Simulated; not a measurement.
**Predicting a coupling of MnH2O2 (Pyrochroite) from a short series in U**

One exchange coupling of MnH2O2 (Pyrochroite) was computed for several values of U. Fit a simple law to all rows but one, and predict the row left out.

Program: an electronic-structure code. Level of theory: LDA with U = 5.2 eV on Mn d; plane-wave spin-polarised DFT, collinear, default PAW files, exchange couplings from one run's states. Results are calculated unless marked as measured.

In doubt: couplings from runs with rigid moments are approximate, which bears on exchange couplings and what follows from them.

**1. The starting structure**

It takes space group P-3m1 (No. 164, trigonal). The conventional cell has a = 3.250 Å, b = 3.250 Å, c = 4.480 Å, α = 90.00°, β = 90.00°, γ = 120.00°. Nearest to Mn lie 6 O at 2.13 Å. Nearest to H lie 1 O at 0.99 Å. O has 1 H at 0.99 Å and 3 Mn at 2.13 Å nearest. Farther neighbours and most contacts between anions are not listed.

**2. The reference run**

Contents of input.yaml:

```yaml
crystal:
  lattice:
    - [3.25, 0.0, 0.0]
    - [-3.25, 5.6291651246, 0.0]
    - [0.0, 0.0, 4.48]
  atoms:
    - { symbol: Mn, position: [0.0, 0.0, 0.0], spin: 4.2 }
    - { symbol: Mn, position: [0.0, 0.5, 0.0], spin: -4.2 }
    - { symbol: H, position: [0.3333333333, 0.3333333334, 0.446] }
    - { symbol: H, position: [0.3333333333, 0.8333333333, 0.446] }
    - { symbol: H, position: [0.6666666667, 0.1666666666, 0.554] }
    - { symbol: H, position: [0.6666666667, 0.6666666666, 0.554] }
    - { symbol: O, position: [0.3333333333, 0.3333333334, 0.226] }
    - { symbol: O, position: [0.3333333333, 0.8333333333, 0.226] }
    - { symbol: O, position: [0.6666666667, 0.1666666666, 0.774] }
    - { symbol: O, position: [0.6666666667, 0.6666666666, 0.774] }
magnetization:
  spin_polarized: true
kpoints:
  mp_grid: { grid: [12, 6, 8] }
  band_path:
    path:
      - [0.0, 0.0, 0.0]
      - [0.5, -0.5, 0.0]
      - [0.5, -1.0, 0.0]
      - [0.0, -0.5, 0.0]
      - [0.0, 0.0, 0.0]
      - [0.0, -0.5, 0.5]
      - [0.5, -1.0, 0.5]
    npoints: 11
hamiltonian:
  xc: lda
  hubbard:
    sites: [{ species: Mn, l: d, u_eff: 5.2, starting_ns: occupation_matrices }]
    projectors: ortho-atomic
scf:
  occupations: { method: fermi_dirac, width: 0.02 }
  lower_state_search: "off"
output:
  write_bands: true
  eigenstates:
    nscf_kmesh: { grid: [12, 6, 8] }
    top_band: c43
    exchange_couplings: { magnetic: [{ species: Mn }], moments: rigid }
checkpoint:
  read: ground.run
```

The run is started by

```bash
$ dft run input.yaml --threads 4 --pin off --max-ram 8192MiB --backend cpu --events-out ev --progress --plain --runs-dir out
```

Numbers of over 12 decimals in the logs are rounded to 6 here.

What it wrote:

```text
[...]
k-point 1 ↑: bands = [... 25 lower, 4.9051, 4.9118, 6.6353, 7.1411, 9.3330, 11.7863, 12.3536, 12.7368, ... 11 higher]
  k-point 2 ↑: bands = [... 25 lower, 4.8226, 4.8334, 6.7087, 7.1231, 9.9322, 11.8349, 12.2762, 12.7231, ... 11 higher]
  k-point 175 ↓: bands = [... 25 lower, 3.9996, 4.4765, 6.3320, 6.8123, 12.3236, 12.3967, 12.7757, 12.9145, ... 11 higher]
Occupation matrices written to <dir>
[key lines of the parts left out:]
SCF converged after 14 iterations
Magnetization: 0.0000 μB (29.0000 up, 29.0000 down)
Free energy (F): -9964.206087 eV
Fermi energy:    8.171660 eV
```

It took 36 s on 4 threads of Intel Xeon 6975P-C (Granite Rapids), shared host; peak memory 1.9 GiB.

The state is antiferromagnetic, the couplings are taken by the formula for rigid moments, and E = −Σ J_ij e_i·e_j over ordered pairs of unit vectors. The series follows the Mn–Mn pairs at 3.25 Å that are the strongest in this run. The other runs read the same saved state with another U_eff and converge it again.

**3. The series**

| U (eV) | J (meV) | mean-field temperature (K) | largest moment (μB) | cheapest rotation on the mesh | gap |
| --- | --- | --- | --- | --- | --- |
| 0 | -7.237 | 188 | 4.03 | negative | open |
| 1.6 | -4.201 | 113 | 4.10 | negative | open |
| 2.8 | -2.907 | 80.0 | 4.13 | negative | open |
| 4 | ? | ? | ? | ? | ? |
| 5.2 | -1.409 | 40.6 | 4.19 | negative | open |
| 6.4 | -0.9557 | 28.5 | 4.21 | negative | open |

The cheapest rotation is the lowest energy of a small turn of the moments; a negative one marks a state that is not the lowest by its couplings. Wanted: J at U = 4 eV.

**4. The fit**

As a first guess: antiferromagnetic exchange by virtual hops, direct or through an anion, goes as t²/(U + Δ) in its simplest form, with a hopping t and an offset Δ that U does not change. Then 1/|J| is a straight line in U: 1/|J| = a + b U.

| x = U | y = 1/\|J\| | x − x̄ | y − ȳ | fit |
| --- | --- | --- | --- | --- |
| 0 | 0.1382 | -3.2 | -0.357 | 0.04736 |
| 1.6 | 0.2380 | -1.6 | -0.257 | 0.2713 |
| 2.8 | 0.3440 | -0.400 | -0.151 | 0.4393 |
| 5.2 | 0.7097 | 2 | 0.214 | 0.7752 |
| 6.4 | 1.046 | 3.2 | 0.551 | 0.9432 |

With x̄ = 3.2 and ȳ = 0.4953, least squares gives b = Σ(x − x̄)(y − ȳ)/Σ(x − x̄)² = 0.1400 and a = ȳ − b x̄ = 0.04736. At x = 4 the line gives y = 0.6072, so J = -1.65 meV.

**5. Summary of results**

| Quantity | Value |
| --- | --- |
| J predicted by the fit | -1.65 meV |
| J of the withheld run | -2.03 meV |
| mean-field temperature of the withheld run | 57.1 K |
| largest moment of the withheld run | 4.16 μB |
| its cheapest rotation and gap | negative, open |

What this shows: The fit predicts -1.65 meV, and the withheld run gave -2.03 meV: a miss of 19 %. The line holds the rows used within 192 % of J, so this law does not describe the series. No offset Δ is read from this fit. A straight line in J itself holds these rows as well or better (within 61 %), so the series does not single out the hopping form. In 6 of the 6 runs the program gave no Tyablikov temperature (state not lowest). In every row the state is not the lowest by its own couplings, so another order may lie lower. At 0 and 1.6 another pair is stronger than the one followed. Where the cheapest rotation is negative the state is not the lowest by its own couplings, or nearly so, and the mean-field temperature can be that of another order; the fit is made on J alone.

**Limits.** Leaving out the upper third of the empty bands moves the rigid couplings by up to 14 % in these runs, a measure of how firm the rows are. Couplings at rigid moments can miss size and sign. Temperatures are mean-field values for classical spins, which lie above the model's own transition. Against total energies, these couplings put the other orders at 0.80 meV («antiferro q=(0,1/2,1/2) +−», self-consistent 0.48), 10 meV («antiferro q=(0,0,1/2) +−», self-consistent 2.0) and 13 meV («ferro +», self-consistent 3.2) a magnetic atom above «antiferro q=(0,1/2,0) +−» (free energies at a smearing of 0.02 eV; pairs out to 11.3 Å, the last 1 Å of which moves the sums by up to 0.0076 meV; q in fractions of the reciprocal vectors of the smallest cell). The cell is a database entry; whether it is the phase that this substance takes at low temperature was not checked, so the results belong to this structure alone. The program's own search for lower states was off in the run that this rests on.

[Logs and program files are shortened in this print: banners, set-up blocks, solver, clock and traceback lines can be left out without a mark of their own.]

[Logs are printed without paths, hosts, clocks, repeated set-up lines and the standing remarks that a program may print on its own settings, such as how far it seeks lower states.]

[Hosts, paths, dates, database ids (printed as entryN), source tags and the programs' standing remarks are cut or masked in the printed files.]

[Where a cell is said to come from a database of computed structures, the database is the Materials Project.]
